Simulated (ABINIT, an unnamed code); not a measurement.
# SiC (P6_3mc): changed settings of a GW run in ABINIT, part 2 of 2

Aim: change inputs of a GW run on SiC (P6_3mc) and see what moves.

ABINIT 10.8.3; PBE and many-body steps on it, plane waves. Known limits of the many-body steps: not at the basis limit; coarse k mesh.

So far. Step 2 (Screening, 3×3×1 mesh, 213 bands, screening to 141.5 eV): Local fields lower ε∞ by 8 %. On a Γ-centred mesh this coarse the value itself is usually too large, while a short band sum pulls it down. Step 3 (Base): The gap on the mesh goes from 2.83 eV to 3.47 eV, a correction of +0.64 eV.

### Step 5. Another k mesh than the file's

Level of this step: G0W0 on PBE, plane waves, norm-conserving pseudopotentials (ABINIT).

run.abi

```
acell 3*1.0 Angstrom
rprim 
  3.076621010229 -0.000000000007 0.000000000000
  -1.538310505109 2.664431952678 0.000000000000
  0.000000000000 0.000000000000 15.098084320000
ntypat 2
znucl 14 6
natom 12
typat 1 1 1 1 1 1 2 2 2 2 2 2
xred 
  0.333333333333 0.666666666667 0.832986150000
  0.666666666667 0.333333333333 0.332986150000
  0.666666666667 0.333333333333 0.666500600000
  0.333333333333 0.666666666667 0.166500600000
  0.000000000000 0.000000000000 0.499729420000
  0.000000000000 0.000000000000 0.999729420000
  0.000000000000 0.000000000000 0.874366410000
  0.000000000000 0.000000000000 0.374366410000
  0.333333333333 0.666666666667 0.707996780000
  0.666666666667 0.333333333333 0.207996780000
  0.666666666667 0.333333333333 0.541521640000
  0.333333333333 0.666666666667 0.041521640000
pp_dirpath "pseudos"
pseudos "Si.upf, C.upf"
ecut 37
ngkpt 4 4 2
nshiftk 1
shiftk 0 0 0
kptopt 1
chksymbreak 0
istwfk *1
occopt 1
irdwfk 1
optdriver 4
nband 213
gwcalctyp 0
ecutsigx 37
symsigma 1
nkptgw 2
kptgw 
  0.0000000000 0.0000000000 0.0000000000
  0.3333333333 0.0000000000 0.0000000000
bdgw 
  23 26
  23 26
ecuteps 5.2
irdscr 1
ppmodel 1
indata_prefix "in"
outdata_prefix "out"
tmpdata_prefix "tmp"
```

On the command line:

```bash
$ OMP_NUM_THREADS=1 mpirun -n 8 abinit run.abi > log
```

What it wrote:

```text
.Version 10.8.3 of ABINIT. v10.8.2 released Aug 2026.

 Symmetries : space group P6_3 m c (#186); Bravais hP (primitive hexag.)
================================================================================
 Values of the parameters that define the memory need of the present run
     intxc =       0    ionmov =       0      iscf =       7    lmnmax =       6
     lnmax =       6     mgfft =     160  mpssoang =       3    mqgrid =    7813
     natom =      12  nloc_mem =       1    nspden =       1   nspinor =       1
    nsppol =       1      nsym =      12    n1xccc =    2501    ntypat =       2
    occopt =       1   xclevel =       2
-    mband =         213        mffmem =           1         mkmem =           1
       mpw =        9006          nfft =      163840          nkpt =           8
================================================================================
  Rough estimation (10% accuracy) of disk space for files :
================================================================================

--------------------------------------------------------------------------------
------------- Echo of variables that govern the present computation ------------
--------------------------------------------------------------------------------
 -outvars: echo values of preprocessed input variables --------
            acell      1.8897261259E+00  1.8897261259E+00  1.8897261259E+00 Bohr

             bdgw          23      26      23      26
      chksymbreak           0
             ecut      3.70000000E+01 Hartree
          ecuteps      5.20000000E+00 Hartree
         ecutsigx      3.70000000E+01 Hartree
          ecutwfn      3.70000000E+01 Hartree
-          fftalg         312
           irdscr           1
           irdwfk           1

[...]
.Using double precision arithmetic ; gwpc =  8

 Real(R)+Recip(G) space primitive vectors, cartesian coordinates (Bohr,Bohr^-1):
 R(1)=  5.8139711  0.0000000  0.0000000  G(1)=  0.1719995  0.0993039  0.0000000
 R(2)= -2.9069856  5.0350467  0.0000000  G(2)=  0.0000000  0.1986079  0.0000000
 R(3)=  0.0000000  0.0000000 28.5312444  G(3)=  0.0000000  0.0000000  0.0350493
 Unit cell volume ucvol=  8.3521269E+02 bohr^3
 Angles (23,13,12)=  9.00000000E+01  9.00000000E+01  1.20000000E+02 degrees

--- Pseudopotential description ------------------------------------------------
- Si Generated using ONCVPSP code by D. R. Hamann
- 14.00000   4.00000  171031                  znucl, zion, pspdat
12 -101130 2 -1 1510                          pspcod,pspxc,lmax,lloc,mmax
     nproj     2     2     2
  pspatm : epsatm=    9.34321561
         --- l  ekb(1:nproj) -->
[...]
pspatm: atomic psp has been read  and splines computed

- C Generated using ONCVPSP code by D. R. Hamann
-  6.00000   4.00000  171031                  znucl, zion, pspdat
12 -101130 1 -1 1248                          pspcod,pspxc,lmax,lloc,mmax
     nproj     2     2     0
  pspatm : epsatm=    4.31346680
         --- l  ekb(1:nproj) -->
             0    6.481548    0.385504
             1   -4.199961   -0.877517
 pspatm: atomic psp has been read  and splines computed

   3.93312453E+03                                ecore*ucvol(ha*bohr**3)
--------------------------------------------------------------------------------

--- !ERROR
message: |
    Cannot continue, basic dimensions/parameters reported in the header do not agree with input file.
    Check consistency between the content of the WFK external file and the input file.

--- !ERROR
message: |
    Cannot continue, basic dimensions/parameters reported in the header do not agree with input file.
    Check consistency between the content of the WFK external file and the input file.

--- from the log ---
Cannot continue, basic dimensions/parameters reported in the header do not agree with input file.
    Check consistency between the content of the WFK external file and the input file.
```

Hardware: 8 MPI ranks of Arm Neoverse V1, shared host.

The run stopped with an error.

The program's words: Cannot continue, basic dimensions/parameters reported in the header do not agree with input file. Check consistency between the content of the WFK external file and the input file.

The fault put into this input: another k mesh than the file's.

### Step 6. The runs together

```
            run   mesh  bands  screening cutoff (eV)  DFT gap (eV)  gap on the mesh (eV)  direct (eV)  ε∞ used
           base  3×3×1    213                  141.5         2.828                 3.470        4.409     9.78
exchange cutoff  3×3×1    213                  141.5         2.828                 3.319        4.281     9.78
```

### Step 7. Summary of results

* base: 3.470 eV
* exchange cutoff: 3.319 eV
* known limits: not at the basis limit; coarse k mesh

Exchange cutoff: −0.151 eV against base (keys changed: ecutsigx). Bands and cutoff are finite, so the gap is not at the basis limit. The miss can reach some tenths of an eV and take either sign; the mesh is an error of its own. In the G0W0 runs levels were corrected at 2 k points alone, so a gap called «on the mesh» is the least over those, and an edge elsewhere would be missed. A denser mesh or path gives a starting gap of 2.02 eV: the GW mesh misses a band edge, so its gaps are not the fundamental one. The 3×3×1 mesh is coarse for this cell, which bears on the long-range parts of exchange and screening.

[Paths, hosts, dates, memory and timing lines, banners, echoed tables and standing remarks are left out of the program output.]

[Logs are printed without paths, hosts, clocks, repeated set-up lines and the standing remarks that a program may print on its own settings, such as how far it seeks lower states.]

[Runs of the session that timed out or met a known fault of the program may be left out.]

[Hosts, paths, dates, database ids (printed as entryN), source tags and the programs' standing remarks are cut or masked in the printed files.]

[G0W0 gaps are taken among the corrected bands and points alone; a level outside them can change the order at an edge.]

[Where the unnamed code stands beside ABINIT at settings called matched, ABINIT's density can come from a denser mesh and the files from another edition; pairs whose starting gaps differed by over 0.03 eV were left out, so agreement reads better than it is.]
